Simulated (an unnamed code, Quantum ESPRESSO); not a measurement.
# Ir(100), 5 layers, one monolayer of Co on bridge sites: vacuum level and surface dipole, part 6 of 10

Wanted: work functions and the surface dipole of Ir(100), 5 layers, one monolayer of Co on bridge sites at several levels, with their cost.

Quantum ESPRESSO 7.5; plane-wave DFT, PBE, GBRV ultrasoft pseudopotentials; geometry and cross-check by the unnamed code with PAW datasets.

So far. Step 10 (Ground state: open boundaries by the effective …): The upper level is 4.353 eV against 4.346 eV from the periodic run. Step 11 (Ground state, with startingpot = atomic): The message: “c_bands (1): too many bands are not converged”. The message is a late symptom: the SCF loop had diverged, with an estimated accuracy of 4.76e+04 Ry in its last cycle.

## (13) Ground state: vdW-DF-cx, GBRV ultrasoft

Level of this step: plane-wave DFT, vdW-DF-cx, GBRV ultrasoft pseudopotentials made under PBE (Quantum ESPRESSO).

The run with open boundaries is repeated, now from the density of the periodic run.

The geometry stays; functional or pseudopotentials change.

Contents of gbrv-vdw-df-cx.in:

```
&control
  prefix = 'gbrv-vdw-df-cx'
  outdir = './out'
  pseudo_dir = './pseudo'
  calculation = 'scf'
  tprnfor = .true.
/
&system
  ibrav = 0
  nat = 6
  ntyp = 2
  ecutwfc = 40
  ecutrho = 200
  input_dft = 'vdw-df-cx'
  occupations = 'smearing'
  smearing = 'mv'
  degauss = 0.02
  assume_isolated = 'esm'
  esm_bc = 'bc1'
/
&electrons
  conv_thr = 1e-07
  mixing_beta = 0.4
  electron_maxstep = 120
  mixing_mode = 'local-TF'
  startingpot = 'file'
/
ATOMIC_SPECIES
  Ir  192.2170  ir_pbe_v1.2.uspp.F.UPF
  Co  58.9332  co_pbe_v1.2.uspp.F.UPF
CELL_PARAMETERS angstrom
  2.71529003980000 0.00000000000000 0.00000000000000
  0.00000000000000 2.71529003980000 0.00000000000000
  0.00000000000000 0.00000000000000 26.68000000000000
ATOMIC_POSITIONS crystal
  Ir  0.000000000000 0.000000000000 -0.181805035141
  Ir  0.500000000000 0.500000000000 -0.109841017141
  Ir  0.000000000000 0.000000000000 -0.037876999141
  Ir  0.500000000000 0.500000000000 0.036416219551
  Ir  0.000000000000 0.000000000000 0.108221843622
  Co  0.500000000000 0.000000000000 0.181805035141
K_POINTS automatic
  10 10 1 0 0 0
```

Run with:

```
$ cp -r out/gbrv-vdw-df-cx.pre.save out/gbrv-vdw-df-cx.save
$ OMP_NUM_THREADS=1 mpirun -n 4 pw.x -nk 4 -in gbrv-vdw-df-cx.in > gbrv-vdw-df-cx.out
```

What it wrote:

```text
[banner, memory and clock lines left out]
Program PWSCF v.7.5 starts
[citation notice left out]

[...]
Message from routine setup:
[...]
bravais-lattice index     =            0
     lattice parameter (alat)  =       5.1312  a.u.
     unit-cell volume          =    1327.4399 (a.u.)^3
     number of atoms/cell      =            6
     number of atomic types    =            2
     number of electrons       =        92.00
     number of Kohn-Sham states=           55
     kinetic-energy cutoff     =      40.0000  Ry
     charge density cutoff     =     200.0000  Ry
     scf convergence threshold =      1.0E-07
     mixing beta               =       0.4000
     number of iterations used =            8  local-TF  mixing
     Exchange-correlation= VDW-DF-CX
                           (   1   4  27   0   1   0   0)

     Effective Screening Medium Method
     Boundary Conditions: Vacuum-Slab-Vacuum
     total charge in unit cell        =   0.0000
     grid points for fit at edges     =        4

[...]
PseudoPot. # 1 for Ir read from file:
     ./pseudo/ir_pbe_v1.2.uspp.F.UPF
     Pseudo is Ultrasoft + core correction, Zval = 15.0
     Generated by new atomic code, or converted to UPF format
     Using radial grid of  983 points,  7 beta functions with:
                l(1) =   0
                l(2) =   0
                l(3) =   1
                l(4) =   1
                l(5) =   1
                l(6) =   2
                l(7) =   2
     Q(r) pseudized with  8 coefficients,  rinner =    1.400   1.400   1.400
                                                       1.400   1.400

     PseudoPot. # 2 for Co read from file:
     ./pseudo/co_pbe_v1.2.uspp.F.UPF
     Pseudo is Ultrasoft + core correction, Zval = 17.0
     Generated by new atomic code, or converted to UPF format
     Using radial grid of  863 points,  6 beta functions with:
                l(1) =   0
                l(2) =   0
                l(3) =   1
                l(4) =   1
                l(5) =   2
                l(6) =   2
     Q(r) pseudized with  8 coefficients,  rinner =    1.200   1.200   1.200
                                                       1.200   1.200

     atomic species   valence    mass     pseudopotential
     Ir               15.00   192.21700     Ir( 1.00)
     Co               17.00    58.93320     Co( 1.00)

      4 Sym. Ops. (no inversion) found

[...]
number of k points=    36  Marzari-Vanderbilt smearing, width (Ry)=  0.0200
[...]
Dense  grid:    63583 G-vectors     FFT dimensions: (  24,  24, 240)

     Smooth grid:    45511 G-vectors     FFT dimensions: (  24,  24, 216)

     Check: negative core charge=   -0.000006

     The initial density is read from file :
     ./out/gbrv-vdw-df-cx.save/charge-density

     negative rho (up, down):  1.562E+00 0.000E+00

     %%%%%%%%%%%%%%%%%%%%%%%%%%%%%%%%%%%%%%%%%%%%%%%%%%%%%%%%%%%%%%%%%%%%%%%%
     %                                                                      %
     % You are using vdW-DF, which was implemented by the Thonhauser group. %
     % possible and the two reviews that describe the various versions:     %
     %                                                                      %
     %                                                                      %
     % If you are calculating stress with vdW-DF, please also cite:         %
     %                                                                      %
     %                                                                      %
     %%%%%%%%%%%%%%%%%%%%%%%%%%%%%%%%%%%%%%%%%%%%%%%%%%%%%%%%%%%%%%%%%%%%%%%%

     %%%%%%%%%%%%%%%%%%%%%%%%%%%%%%%%%%%%%%%%%%%%%%%%%%%%%%%%%%%%%%%%%%%%%%%%
     %                                                                      %
     %  vdW-DF NEWS:                                                        %
     %                                                                      %
     %  * vdW-DF3 is now available. DOI: 10.1021/acs.jctc.0c00471           %
     %    use with input_dft = 'vdW-DF3-opt1' or 'vdW-DF3-opt2'             %
     %                                                                      %
     %  * Unscreened and range-separated hybrid vdW-DF-cx functionals       %
     %    DOI: 10.1063/1.4986522 and 10.1088/1361-648X/ac2ad2               %
     %    use with input_dft = 'vdW-DF-cx0'    and 'vdW-DF-ahcx'            %
     %  * Unscreened and range-separated hybrid vdW-DF2-b86r functionals    %
     %    DOI: 10.1063/1.4986522 and DOI: 10.1103/PhysRevX.12.041003        %
     %    use with input_dft = 'vdW-DF2-br0' and 'vdW-DF2-ahbr'             %
     %                                                                      %
     %%%%%%%%%%%%%%%%%%%%%%%%%%%%%%%%%%%%%%%%%%%%%%%%%%%%%%%%%%%%%%%%%%%%%%%%

     Starting wfcs are   73 randomized atomic wfcs

     Self-consistent Calculation

     iteration #  1     ecut=    40.00 Ry     beta= 0.40
     Davidson diagonalization with overlap
     c_bands:  2 eigenvalues not converged
     c_bands:  3 eigenvalues not converged
     c_bands:  4 eigenvalues not converged
     c_bands:  3 eigenvalues not converged
     c_bands:  3 eigenvalues not converged
     c_bands:  2 eigenvalues not converged
     c_bands:  1 eigenvalues not converged
     c_bands:  4 eigenvalues not converged
     c_bands:  1 eigenvalues not converged
     ethr =  1.00E-05,  avg # of iterations = 24.4

     negative rho (up, down):  1.549E+00 0.000E+00

     total energy              =   -1205.79646882 Ry
     estimated scf accuracy    <       8.23329860 Ry

     iteration #  2     ecut=    40.00 Ry     beta= 0.40
[...]
negative rho (up, down):  1.566E+00 0.000E+00

[...]
total energy              =   -1205.58625304 Ry
     estimated scf accuracy    <      32.33478850 Ry

     iteration #  3     ecut=    40.00 Ry     beta= 0.40
[...]
negative rho (up, down):  1.563E+00 0.000E+00

[...]
total energy              =   -1205.95009156 Ry
     estimated scf accuracy    <       3.51127176 Ry

     iteration #  4     ecut=    40.00 Ry     beta= 0.40
[...]
negative rho (up, down):  1.562E+00 0.000E+00

[...]
total energy              =   -1205.95377349 Ry
     estimated scf accuracy    <       0.68938027 Ry

     iteration #  5     ecut=    40.00 Ry     beta= 0.40
[...]
negative rho (up, down):  1.562E+00 0.000E+00

[...]
total energy              =   -1205.95322416 Ry
     estimated scf accuracy    <       0.09048764 Ry

     iteration #  6     ecut=    40.00 Ry     beta= 0.40
[...]
negative rho (up, down):  1.562E+00 0.000E+00

[...]
total energy              =   -1205.95500078 Ry
     estimated scf accuracy    <       0.06069583 Ry

[...]
iteration # 19     ecut=    40.00 Ry     beta= 0.40
[...]
negative rho (up, down):  1.562E+00 0.000E+00

[...]
total energy              =   -1205.95593420 Ry
     estimated scf accuracy    <       0.00000045 Ry

     iteration # 20     ecut=    40.00 Ry     beta= 0.40
[...]
negative rho (up, down):  1.562E+00 0.000E+00

[...]
total energy              =   -1205.95592673 Ry
     estimated scf accuracy    <       0.00000041 Ry

     iteration # 21     ecut=    40.00 Ry     beta= 0.40
[...]
negative rho (up, down):  1.562E+00 0.000E+00

[...]
total energy              =   -1205.95592479 Ry
     estimated scf accuracy    <       0.00000020 Ry

     iteration # 22     ecut=    40.00 Ry     beta= 0.40
[...]
negative rho (up, down):  1.562E+00 0.000E+00

[...]
End of self-consistent calculation

          k = 0.0000 0.0000 0.0000 (  5709 PWs)   bands (ev):

   -99.5173 -62.9977 -62.8298 -62.6933 -54.9192 -54.7778 -54.5191 -54.5067
   -54.5061 -54.4397 -54.4334 -54.3328 -54.3153 -54.3087 -54.2396 -54.2039
   -53.7366 -53.6859 -53.6747 -15.4804 -14.2854 -12.8378 -12.5804 -12.0644
   -11.9621 -11.5107 -10.5735 -10.1805  -9.7171  -9.1097  -8.6462  -8.5740
    -8.0460  -7.8227  -7.6943  -7.4949  -6.9529  -6.9125  -6.6310  -6.6015
    -6.2360  -6.0297  -5.9272  -5.7259  -5.6737  -5.6416  -5.1781  -4.8937
    -4.7842  -4.5184  -4.4627  -4.4461  -4.1399  -3.9547  -3.8392

          k = 0.0000 0.1000 0.0000 (  5669 PWs)   bands (ev):

   -99.5168 -62.9972 -62.8293 -62.6997 -54.9050 -54.7814 -54.5754 -54.5305
   -54.4980 -54.4352 -54.4341 -54.3722 -54.3143 -54.3140 -54.2402 -54.2375
   -53.7345 -53.7232 -53.6720 -15.1990 -14.0428 -12.6323 -12.3865 -11.8486
   -11.7563 -11.2969 -10.4312 -10.1029  -9.6074  -8.9882  -8.6599  -8.5691
    -8.2323  -8.0621  -7.9600  -7.3970  -7.0998  -7.0951  -6.6106  -6.4249
    -6.2320  -6.2123  -6.1913  -6.0524  -5.6378  -5.6034  -5.2589  -5.1955
    -5.1438  -4.6880  -4.4911  -4.4234  -4.1669  -3.8195  -3.5005

[...]
the Fermi energy is    -5.1253 ev

!    total energy              =   -1205.95592893 Ry
     estimated scf accuracy    <       0.00000005 Ry
     smearing contrib. (-TS)   =       0.00202388 Ry
     internal energy E=F+TS    =   -1205.95795281 Ry

     The total energy is F=E-TS. E is the sum of the following terms:
     one-electron contribution =   29516.43820895 Ry
     hartree contribution      =  -14772.51006211 Ry
     xc contribution           =    -283.05893563 Ry
     ewald contribution        =  -15666.82716401 Ry

     convergence has been achieved in  22 iterations

     negative rho (up, down):  1.562E+00 0.000E+00

     Forces acting on atoms (cartesian axes, Ry/au):

     atom    1 type  1   force =     0.00000000    0.00000000    0.03952006
     atom    2 type  1   force =     0.00000000    0.00000000   -0.03110182
     atom    3 type  1   force =     0.00000000    0.00000000    0.00683406
     atom    4 type  1   force =     0.00000000    0.00000000    0.00120723
     atom    5 type  1   force =     0.00000000    0.00000000    0.00257038
     atom    6 type  2   force =     0.00000000    0.00000000   -0.01816306

     Total force =     0.053980     Total SCF correction =     0.002558

[...]
```

Read from the output:

- free energy: -16407.8663 eV
- Fermi energy: -5.125 eV
- vacuum line at the lower end of the cell, over the Fermi level: 5.739 eV
- vacuum line at the upper end of the cell, over the Fermi level: 4.512 eV

The potential energy, planar mean oscillates, so the rows of the table below give means over windows of 1.95 Å about each position, cut where the curve ends. Its maxima inside the range that stand out by 2 % of the span (Å: eV): -3.9: -3.67, -2.0: -4.09, 0.0: -3.28, 1.9: -4.22, 4.0: -0.982. Its minima: -4.9: -22.1, -2.9: -22.8, -1.0: -22.8, 1.0: -22.8, 2.9: -22.6, 4.9: -18.3.

Electrostatic potential energy of an electron; zero at the Fermi level. Potential energy, planar mean against z; means over each step:

z (Å), potential energy, planar mean (eV) and a bar from the least value:
```
   -12.37        5.7 ##############################
   -10.42        5.7 ##############################
    -8.47        5.7 ##############################
    -6.52        3.6 ###########################
    -4.57      -13.2 #
    -2.62      -13.9 
    -0.67      -13.5 #
     1.28      -13.9 
     3.23      -12.4 ##
     5.18       -7.2 ##########
     7.13        4.2 ############################
     9.08        4.5 ############################
    11.03        4.5 ############################
    12.98        4.5 ############################
```

The upper face goes from 4.353 eV (PBE, GBRV) to 4.512 eV, a change of +0.158 eV.

[end of part 6 of 10]

[Logs are printed without paths, hosts, clocks, repeated set-up lines and the standing remarks that a program may print on its own settings, such as how far it seeks lower states.]

[Hosts, paths, dates, database ids (printed as entryN), source tags and the programs' standing remarks are cut or masked in the printed files.]

[Maps of the electrostatic potential energy from the unnamed code leave out the sawtooth potential of an applied field or a dipole correction, so their vacuum need not be flat; planar profiles and work functions include it.]
